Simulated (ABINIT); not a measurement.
# Beyond one shot: SnS2 (Berndtite-2T), part 2 of 4

How far does self-consistency move the gap of SnS2 (Berndtite-2T)?

ABINIT 10.8.3; PBE and many-body steps on it, plane waves. Known limits of the many-body steps: not at the basis limit; no spin-orbit coupling; coarse k mesh.

So far. Step 4 (G0W0): The gap on the mesh goes from 1.90 eV to 2.80 eV, a correction of +0.89 eV. Step 5 (Self-consistent COHSEX, cycle 1): Against G0W0 in ABINIT (3×3×2 mesh, 126 bands, screening to 136.1 eV, Godby-Needs plasmon pole), the gap moves by +0.611 eV.

The database entry behind the starting cell differs from later determinations by our own check (c about 0.5 % short), so it need not match the best structure at ambient conditions.

**6. Screening, 3×3×2 mesh, 126 bands, screening to 136.1 eV**

This step: RPA screening on PBE, plane waves, norm-conserving pseudopotentials.

run.abi

```
acell 3*1.0 Angstrom
rprim 
  3.639000000016 -0.000000000004 0.000000000000
  -1.819500000005 3.151466444388 0.000000000000
  0.000000000000 0.000000000000 5.868000000000
ntypat 2
znucl 50 16
natom 3
typat 1 2 2
xred 
  0.000000000000 0.000000000000 0.000000000000
  0.333333333333 0.666666666667 0.250000000000
  0.666666666667 0.333333333333 0.750000000000
pp_dirpath "pseudos"
pseudos "Sn.upf, S.upf"
ecut 38
ngkpt 3 3 2
nshiftk 1
shiftk 0 0 0
kptopt 1
chksymbreak 0
istwfk *1
occopt 1
irdwfk 1
optdriver 3
nband 126
ecuteps 5
inclvkb 2
awtr 1
symchi 1
gwcalctyp 27
nfreqre 1
nfreqim 0
mbpt_sciss 1.526 eV
nqptdm 1
qptdm 
  0 0 0
indata_prefix "in"
outdata_prefix "out"
tmpdata_prefix "tmp"
```

Launch:

```
$ OMP_NUM_THREADS=1 mpirun -n 8 abinit run.abi > log
```

Log:

```text
.Version 10.8.3 of ABINIT. v10.8.2 released Aug 2026.

 Symmetries : space group P-3 m 1 (#164); Bravais hP (primitive hexag.)
[... echo of the input left out ...]
== DATASET  1 ==================================================================
-   mpi_nproc: 8, omp_nthreads: 1 (-1 if OMP is not activated)

--- !DatasetInfo
iteration_state: {dtset: 1, }
dimensions: {natom: 3, nkpt: 6, mband: 126, nsppol: 1, nspinor: 1, nspden: 1, mpw: 5155, }
cutoff_energies: {ecut:  38.0, pawecutdg:  -1.0, }
electrons: {nelect:   3.40000000E+01, charge:   0.00000000E+00, occopt:   1.00000000E+00, tsmear:   1.00000000E-02, }

 SCREENING: Calculation of the susceptibility and dielectric matrices

 Based on a program developped by R.W. Godby, V. Olevano, G. Onida, and L. Reining.
 Incorporated in ABINIT by V. Olevano, G.-M. Rignanese, and M. Torrent.
.Using double precision arithmetic ; gwpc =  8

[... cell and pseudopotentials left out ...]
--------------------------------------------------------------------------------

 ==== K-mesh for the wavefunctions ====
 Number of points in the irreducible wedge :     6
[... list of points left out ...]
 Together with 12 symmetry operations and time-reversal symmetry
 yields    18 points in the full Brillouin Zone.

 ==== Q-mesh for the screening function ====
 Number of points in the irreducible wedge :     6
[... list of points left out ...]
 Together with 12 symmetry operations and time-reversal symmetry
 yields    18 points in the full Brillouin Zone.

 setmesh: FFT mesh size selected  =    24x   24x   45
          total number of points  =        25920

 vcoul_init : cutoff-mode = AUXILIARY_FUNCTION
 q-points for optical limit:   1
     1)      0.000010    0.000020    0.000030

 Dielectric matrix will be calculated only for some
 selected q points provided by the user through the input variables
 nqptdm and qptdm

- screening: taking advantage of time-reversal symmetry
- Maximum band index for partially occupied states nbvw = 17
- Remaining bands to be divided among processors   nbcw = 109
- Number of bands treated by each node ~13

 rdqps: reading QP wavefunctions of the previous step
        looking for file in_QPS
 file not found, 1st iteration initialized with KS eigenelements

 screening : performing a first self-consistency
 update of the energies in W by a scissor operator
 applying a scissor operator of [eV] :   1.526

 Number of electrons calculated from density =   34.0000; Expected =   34.0000
 average of density, n =  0.074868
 r_s =    1.4719
 omega_plasma =   26.3939 [eV]

 calculating chi0 at frequencies [eV] :
  1    0.000000E+00    0.000000E+00

--------------------------------------------------------------------------------
  q-point number  1        q = ( 0.000000, 0.000000, 0.000000) [r.l.u.]
--------------------------------------------------------------------------------
[... chi0 elements left out ...]
 For q-point:  0.000010 0.000020 0.000030
  dielectric constant =   8.4441
  dielectric constant without local fields =   9.6464

  Average fulfillment of the sum rule on Im[epsilon] for q-point    1 :     67.74  [%]
[... wings left out ...]
== END DATASET(S) ==============================================================
================================================================================

 -outvars: echo values of variables after computation  --------
           etotal      0.0000000000E+00
            nband         126
             nkpt           6
          spgroup         164
 [... the other variables as echoed above ...]

 Calculation completed.
```

Wall time 6 s (8 MPI ranks of AMD EPYC 7B13 (Zen 3), shared host); peak memory 0.96 GiB; 46 s of CPU time.

This step gave:

| Property | Result |
| --- | --- |
| ε∞ with local fields, on this mesh, along the program's q direction | 8.444 |
| the same without local fields | 9.646 |
| plasma frequency | 26.39 eV |
| plane waves in the screening matrix | 245 |

This screening uses the functional's bands under a rigid shift, the mean opening of the cycle before.

**7. Screening, 3×3×2 mesh, 126 bands, screening to 136.1 eV**

This step: RPA screening on PBE from quasiparticle energies and orbitals, plane waves, norm-conserving pseudopotentials.

Edit run.abi of step 6 so:

```diff
@@ -33,6 +33,10 @@
 nfreqim 0
-mbpt_sciss 1.526 eV
-nqptdm 1
+irdqps 1
+nqptdm 5
 qptdm 
-  0 0 0
+  0.3333333333 0.0000000000 0.0000000000
+  0.3333333333 0.3333333333 0.0000000000
+  0.0000000000 0.0000000000 0.5000000000
+  0.3333333333 0.0000000000 0.5000000000
+  0.3333333333 0.3333333333 0.5000000000
 indata_prefix "in"
```

mrgscr.stdin

```
2
merged
q0_SCR
out_SCR
1
```

Launch:

```
$ OMP_NUM_THREADS=1 mpirun -n 8 abinit run.abi > log; mrgscr < mrgscr.stdin
```

Log:

```text
.Version 10.8.3 of ABINIT. v10.8.2 released Aug 2026.

 Symmetries : space group P-3 m 1 (#164); Bravais hP (primitive hexag.)
[... echo of the input left out ...]
== DATASET  1 ==================================================================
-   mpi_nproc: 8, omp_nthreads: 1 (-1 if OMP is not activated)

--- !DatasetInfo
iteration_state: {dtset: 1, }
dimensions: {natom: 3, nkpt: 6, mband: 126, nsppol: 1, nspinor: 1, nspden: 1, mpw: 5155, }
cutoff_energies: {ecut:  38.0, pawecutdg:  -1.0, }
[...]
q-point number  1        q = ( 0.333333, 0.000000, 0.000000) [r.l.u.]
--------------------------------------------------------------------------------
[... chi0 elements left out ...]
  Average fulfillment of the sum rule on Im[epsilon] for q-point    2 :     72.85  [%]

--------------------------------------------------------------------------------
  q-point number  2        q = ( 0.333333, 0.333333, 0.000000) [r.l.u.]
--------------------------------------------------------------------------------
[... chi0 elements left out ...]
  Average fulfillment of the sum rule on Im[epsilon] for q-point    3 :     70.04  [%]

 [... 3 further q-points ...]
```

Elapsed: 8.1 s, on 8 MPI ranks; peak memory 1.3 GiB; 63 s of CPU time.

This step gave:

```yaml
plasma_frequency: 26.39 eV
plane_waves_in_the_screening_matrix: 245
```

This screening reads the quasiparticle levels of the cycle before.

**8. Self-consistent COHSEX, cycle 2**

The corrected levels of the last cycle go back in.

This step: self-consistent COHSEX on PBE, plane waves, norm-conserving pseudopotentials.

Edit run.abi of step 7 so:

```diff
@@ -24,14 +24,10 @@
 irdwfk 1
-optdriver 3
+optdriver 4
 nband 126
-ecuteps 5
-inclvkb 2
-awtr 1
-symchi 1
 gwcalctyp 27
-nfreqre 1
-nfreqim 0
-irdqps 1
-nqptdm 5
-qptdm 
+ecutsigx 38
+symsigma 0
+nkptgw 6
+kptgw 
+  0.0000000000 0.0000000000 0.0000000000
   0.3333333333 0.0000000000 0.0000000000
@@ -41,2 +37,13 @@
   0.3333333333 0.3333333333 0.5000000000
+bdgw 
+  12 31
+  12 31
+  12 31
+  12 31
+  12 31
+  12 31
+ecuteps 5
+irdscr 1
+irdqps 1
+rhoqpmix 0.3
 indata_prefix "in"
```

Launch:

```
$ OMP_NUM_THREADS=1 mpirun -n 8 abinit run.abi > log
```

Log:

```text
.Version 10.8.3 of ABINIT. v10.8.2 released Aug 2026.

 Symmetries : space group P-3 m 1 (#164); Bravais hP (primitive hexag.)
[... echo of the input left out ...]
== DATASET  1 ==================================================================
-   mpi_nproc: 8, omp_nthreads: 1 (-1 if OMP is not activated)

--- !DatasetInfo
iteration_state: {dtset: 1, }
dimensions: {natom: 3, nkpt: 6, mband: 126, nsppol: 1, nspinor: 1, nspden: 1, mpw: 5155, }
cutoff_energies: {ecut:  38.0, pawecutdg:  -1.0, }
[...]
.  kptgw no:  4; Maximum DeltaE = (   0.338   0.000) for band index: 20
.  kptgw no:  5; Maximum DeltaE = (   0.382   0.000) for band index: 20
.  kptgw no:  6; Maximum DeltaE = (   0.384   0.000) for band index: 20

== END DATASET(S) ==============================================================
================================================================================

 -outvars: echo values of variables after computation  --------
           etotal      0.0000000000E+00
            nband         126
             nkpt           6
          spgroup         164
 [... the other variables as echoed above ...]

 Calculation completed.
```

Run time: 15 s. Hardware: 8 MPI ranks; peak memory 2.5 GiB; 2 min of CPU time.

Numbers from this step:

```
quasiparticle gap on the mesh                         : 3.706 eV
gap of the density functional on the mesh             : 1.903 eV
k of the valence top                                  : 0, 0, 0
k of the conduction bottom                            : 0.3333, 0, 0.5
least direct quasiparticle gap on the computed points : 3.772 eV
```

Against the cycle before, the gap moves by +0.299 eV.

**9. Screening, 3×3×2 mesh, 126 bands, screening to 136.1 eV**

This step: RPA screening on PBE, plane waves, norm-conserving pseudopotentials.

run.abi

```
acell 3*1.0 Angstrom
rprim 
  3.639000000016 -0.000000000004 0.000000000000
  -1.819500000005 3.151466444388 0.000000000000
  0.000000000000 0.000000000000 5.868000000000
ntypat 2
znucl 50 16
natom 3
typat 1 2 2
xred 
  0.000000000000 0.000000000000 0.000000000000
  0.333333333333 0.666666666667 0.250000000000
  0.666666666667 0.333333333333 0.750000000000
pp_dirpath "pseudos"
pseudos "Sn.upf, S.upf"
ecut 38
ngkpt 3 3 2
nshiftk 1
shiftk 0 0 0
kptopt 1
chksymbreak 0
istwfk *1
occopt 1
irdwfk 1
optdriver 3
nband 126
ecuteps 5
inclvkb 2
awtr 1
symchi 1
gwcalctyp 27
nfreqre 1
nfreqim 0
mbpt_sciss 1.824 eV
nqptdm 1
qptdm 
  0 0 0
indata_prefix "in"
outdata_prefix "out"
tmpdata_prefix "tmp"
```

Log:

```text
.Version 10.8.3 of ABINIT. v10.8.2 released Aug 2026.

 Symmetries : space group P-3 m 1 (#164); Bravais hP (primitive hexag.)
[... echo of the input left out ...]
== DATASET  1 ==================================================================
-   mpi_nproc: 8, omp_nthreads: 1 (-1 if OMP is not activated)

--- !DatasetInfo
iteration_state: {dtset: 1, }
dimensions: {natom: 3, nkpt: 6, mband: 126, nsppol: 1, nspinor: 1, nspden: 1, mpw: 5155, }
cutoff_energies: {ecut:  38.0, pawecutdg:  -1.0, }
[...]
[... chi0 elements left out ...]
 For q-point:  0.000010 0.000020 0.000030
  dielectric constant =   8.1048
  dielectric constant without local fields =   9.2309

  Average fulfillment of the sum rule on Im[epsilon] for q-point    1 :     68.43  [%]
[... wings left out ...]
== END DATASET(S) ==============================================================
================================================================================

 -outvars: echo values of variables after computation  --------
           etotal      0.0000000000E+00
            nband         126
             nkpt           6
          spgroup         164
 [... the other variables as echoed above ...]

 Calculation completed.
```

Wall time 6 s (8 MPI ranks); peak memory 0.96 GiB; 46 s of CPU time.

This step gave:

```yaml
eps_infinity_with_local_fields_on_this_mesh_along_the_program_s_q_direction: 8.105
the_same_without_local_fields: 9.231
plasma_frequency: 26.39 eV
plane_waves_in_the_screening_matrix: 245
```

This screening uses the functional's bands under a rigid shift, the mean opening of the cycle before.

**10. Screening, 3×3×2 mesh, 126 bands, screening to 136.1 eV**

This step: RPA screening on PBE from quasiparticle energies and orbitals, plane waves, norm-conserving pseudopotentials.

Edit run.abi of step 9 so:

```diff
@@ -33,6 +33,10 @@
 nfreqim 0
-mbpt_sciss 1.824 eV
-nqptdm 1
+irdqps 1
+nqptdm 5
 qptdm 
-  0 0 0
+  0.3333333333 0.0000000000 0.0000000000
+  0.3333333333 0.3333333333 0.0000000000
+  0.0000000000 0.0000000000 0.5000000000
+  0.3333333333 0.0000000000 0.5000000000
+  0.3333333333 0.3333333333 0.5000000000
 indata_prefix "in"
```

mrgscr.stdin is that of step 7.

Launch:

```
$ OMP_NUM_THREADS=1 mpirun -n 8 abinit run.abi > log; mrgscr < mrgscr.stdin
```

Log:

```text
.Version 10.8.3 of ABINIT. v10.8.2 released Aug 2026.

 Symmetries : space group P-3 m 1 (#164); Bravais hP (primitive hexag.)
[... echo of the input left out ...]
== DATASET  1 ==================================================================
-   mpi_nproc: 8, omp_nthreads: 1 (-1 if OMP is not activated)

--- !DatasetInfo
iteration_state: {dtset: 1, }
dimensions: {natom: 3, nkpt: 6, mband: 126, nsppol: 1, nspinor: 1, nspden: 1, mpw: 5155, }
cutoff_energies: {ecut:  38.0, pawecutdg:  -1.0, }
[...]
q-point number  1        q = ( 0.333333, 0.000000, 0.000000) [r.l.u.]
--------------------------------------------------------------------------------
[... chi0 elements left out ...]
  Average fulfillment of the sum rule on Im[epsilon] for q-point    2 :     73.59  [%]

--------------------------------------------------------------------------------
  q-point number  2        q = ( 0.333333, 0.333333, 0.000000) [r.l.u.]
--------------------------------------------------------------------------------
[... chi0 elements left out ...]
  Average fulfillment of the sum rule on Im[epsilon] for q-point    3 :     70.58  [%]

 [... 3 further q-points ...]
```

It took 8.2 s on 8 MPI ranks; peak memory 1.3 GiB; 64 s of CPU time.

Numbers from this step:

```yaml
plasma_frequency: 26.39 eV
plane_waves_in_the_screening_matrix: 245
```

This screening reads the quasiparticle levels of the cycle before.

**11. Self-consistent COHSEX, cycle 3**

This step: self-consistent COHSEX on PBE, plane waves, norm-conserving pseudopotentials.

Edit run.abi of step 10 so:

```diff
@@ -24,14 +24,10 @@
 irdwfk 1
-optdriver 3
+optdriver 4
 nband 126
-ecuteps 5
-inclvkb 2
-awtr 1
-symchi 1
 gwcalctyp 27
-nfreqre 1
-nfreqim 0
-irdqps 1
-nqptdm 5
-qptdm 
+ecutsigx 38
+symsigma 0
+nkptgw 6
+kptgw 
+  0.0000000000 0.0000000000 0.0000000000
   0.3333333333 0.0000000000 0.0000000000
@@ -41,2 +37,13 @@
   0.3333333333 0.3333333333 0.5000000000
+bdgw 
+  12 31
+  12 31
+  12 31
+  12 31
+  12 31
+  12 31
+ecuteps 5
+irdscr 1
+irdqps 1
+rhoqpmix 0.3
 indata_prefix "in"
```

Launch:

```
$ OMP_NUM_THREADS=1 mpirun -n 8 abinit run.abi > log
```

Log:

```text
.Version 10.8.3 of ABINIT. v10.8.2 released Aug 2026.

 Symmetries : space group P-3 m 1 (#164); Bravais hP (primitive hexag.)
[... echo of the input left out ...]
== DATASET  1 ==================================================================
-   mpi_nproc: 8, omp_nthreads: 1 (-1 if OMP is not activated)

--- !DatasetInfo
iteration_state: {dtset: 1, }
dimensions: {natom: 3, nkpt: 6, mband: 126, nsppol: 1, nspinor: 1, nspden: 1, mpw: 5155, }
cutoff_energies: {ecut:  38.0, pawecutdg:  -1.0, }
[...]
.  kptgw no:  4; Maximum DeltaE = (   0.032  -0.000) for band index: 20
.  kptgw no:  5; Maximum DeltaE = (   0.070  -0.000) for band index: 20
.  kptgw no:  6; Maximum DeltaE = (   0.074   0.000) for band index: 18

== END DATASET(S) ==============================================================
================================================================================

 -outvars: echo values of variables after computation  --------
           etotal      0.0000000000E+00
            nband         126
             nkpt           6
          spgroup         164
 [... the other variables as echoed above ...]

 Calculation completed.
```

Run time: 15 s. Hardware: 8 MPI ranks; peak memory 2.5 GiB; 2 min of CPU time.

This step gave:

```
quasiparticle gap on the mesh                         : 3.711 eV
gap of the density functional on the mesh             : 1.903 eV
k of the valence top                                  : 0, 0, 0
k of the conduction bottom                            : 0.3333, 0, 0.5
least direct quasiparticle gap on the computed points : 3.783 eV
```

Against the cycle before, the gap moves by +0.005 eV.

**12. Screening, 3×3×2 mesh, 126 bands, screening to 136.1 eV**

This step: RPA screening on PBE, plane waves, norm-conserving pseudopotentials.

run.abi

```
acell 3*1.0 Angstrom
rprim 
  3.639000000016 -0.000000000004 0.000000000000
  -1.819500000005 3.151466444388 0.000000000000
  0.000000000000 0.000000000000 5.868000000000
ntypat 2
znucl 50 16
natom 3
typat 1 2 2
xred 
  0.000000000000 0.000000000000 0.000000000000
  0.333333333333 0.666666666667 0.250000000000
  0.666666666667 0.333333333333 0.750000000000
pp_dirpath "pseudos"
pseudos "Sn.upf, S.upf"
ecut 38
ngkpt 3 3 2
nshiftk 1
shiftk 0 0 0
kptopt 1
chksymbreak 0
istwfk *1
occopt 1
irdwfk 1
optdriver 3
nband 126
ecuteps 5
inclvkb 2
awtr 1
symchi 1
gwcalctyp 27
nfreqre 1
nfreqim 0
mbpt_sciss 1.835 eV
nqptdm 1
qptdm 
  0 0 0
indata_prefix "in"
outdata_prefix "out"
tmpdata_prefix "tmp"
```

Log:

```text
.Version 10.8.3 of ABINIT. v10.8.2 released Aug 2026.

 Symmetries : space group P-3 m 1 (#164); Bravais hP (primitive hexag.)
[... echo of the input left out ...]
== DATASET  1 ==================================================================
-   mpi_nproc: 8, omp_nthreads: 1 (-1 if OMP is not activated)

--- !DatasetInfo
iteration_state: {dtset: 1, }
dimensions: {natom: 3, nkpt: 6, mband: 126, nsppol: 1, nspinor: 1, nspden: 1, mpw: 5155, }
cutoff_energies: {ecut:  38.0, pawecutdg:  -1.0, }
[...]
[... chi0 elements left out ...]
 For q-point:  0.000010 0.000020 0.000030
  dielectric constant =   8.0930
  dielectric constant without local fields =   9.2164

  Average fulfillment of the sum rule on Im[epsilon] for q-point    1 :     68.45  [%]
[... wings left out ...]
== END DATASET(S) ==============================================================
================================================================================

 -outvars: echo values of variables after computation  --------
           etotal      0.0000000000E+00
            nband         126
             nkpt           6
          spgroup         164
 [... the other variables as echoed above ...]

 Calculation completed.
```

The job ended after 6.1 s (8 MPI ranks; peak memory 0.96 GiB; 47 s of CPU time).

This step gave:

| Item | Value |
| --- | --- |
| ε∞ with local fields, on this mesh, along the program's q direction | 8.093 |
| the same without local fields | 9.216 |
| plasma frequency | 26.39 eV |
| plane waves in the screening matrix | 245 |

This screening uses the functional's bands under a rigid shift, the mean opening of the cycle before.

**13. Screening, 3×3×2 mesh, 126 bands, screening to 136.1 eV**

This step: RPA screening on PBE from quasiparticle energies and orbitals, plane waves, norm-conserving pseudopotentials.

Edit run.abi of step 12 so:

```diff
@@ -33,6 +33,10 @@
 nfreqim 0
-mbpt_sciss 1.835 eV
-nqptdm 1
+irdqps 1
+nqptdm 5
 qptdm 
-  0 0 0
+  0.3333333333 0.0000000000 0.0000000000
+  0.3333333333 0.3333333333 0.0000000000
+  0.0000000000 0.0000000000 0.5000000000
+  0.3333333333 0.0000000000 0.5000000000
+  0.3333333333 0.3333333333 0.5000000000
 indata_prefix "in"
```

mrgscr.stdin is that of step 10.

Launch:

```
$ OMP_NUM_THREADS=1 mpirun -n 8 abinit run.abi > log; mrgscr < mrgscr.stdin
```

Log:

```text
.Version 10.8.3 of ABINIT. v10.8.2 released Aug 2026.

 Symmetries : space group P-3 m 1 (#164); Bravais hP (primitive hexag.)
[... echo of the input left out ...]
== DATASET  1 ==================================================================
-   mpi_nproc: 8, omp_nthreads: 1 (-1 if OMP is not activated)

--- !DatasetInfo
iteration_state: {dtset: 1, }
dimensions: {natom: 3, nkpt: 6, mband: 126, nsppol: 1, nspinor: 1, nspden: 1, mpw: 5155, }
cutoff_energies: {ecut:  38.0, pawecutdg:  -1.0, }
[...]
q-point number  1        q = ( 0.333333, 0.000000, 0.000000) [r.l.u.]
--------------------------------------------------------------------------------
[... chi0 elements left out ...]
  Average fulfillment of the sum rule on Im[epsilon] for q-point    2 :     73.73  [%]

--------------------------------------------------------------------------------
  q-point number  2        q = ( 0.333333, 0.333333, 0.000000) [r.l.u.]
--------------------------------------------------------------------------------
[... chi0 elements left out ...]
  Average fulfillment of the sum rule on Im[epsilon] for q-point    3 :     70.68  [%]

 [... 3 further q-points ...]
```

Wall time 8.1 s (8 MPI ranks); peak memory 1.3 GiB; 63 s of CPU time.

This step gave:

- plasma frequency: 26.39 eV
- plane waves in the screening matrix: 245

This screening reads the quasiparticle levels of the cycle before.

[end of part 2 of 4]

[Paths, hosts, dates, memory and timing lines, banners, echoed tables and standing remarks are left out of the program output.]

[Logs are printed without paths, hosts, clocks, repeated set-up lines and the standing remarks that a program may print on its own settings, such as how far it seeks lower states.]

[Runs of the session that timed out or met a known fault of the program may be left out.]

[Hosts, paths, dates, database ids (printed as entryN), source tags and the programs' standing remarks are cut or masked in the printed files.]

[G0W0 gaps are taken among the corrected bands and points alone; a level outside them can change the order at an edge.]

[Where the unnamed code stands beside ABINIT at settings called matched, ABINIT's density can come from a denser mesh and the files from another edition; pairs whose starting gaps differed by over 0.03 eV were left out, so agreement reads better than it is.]
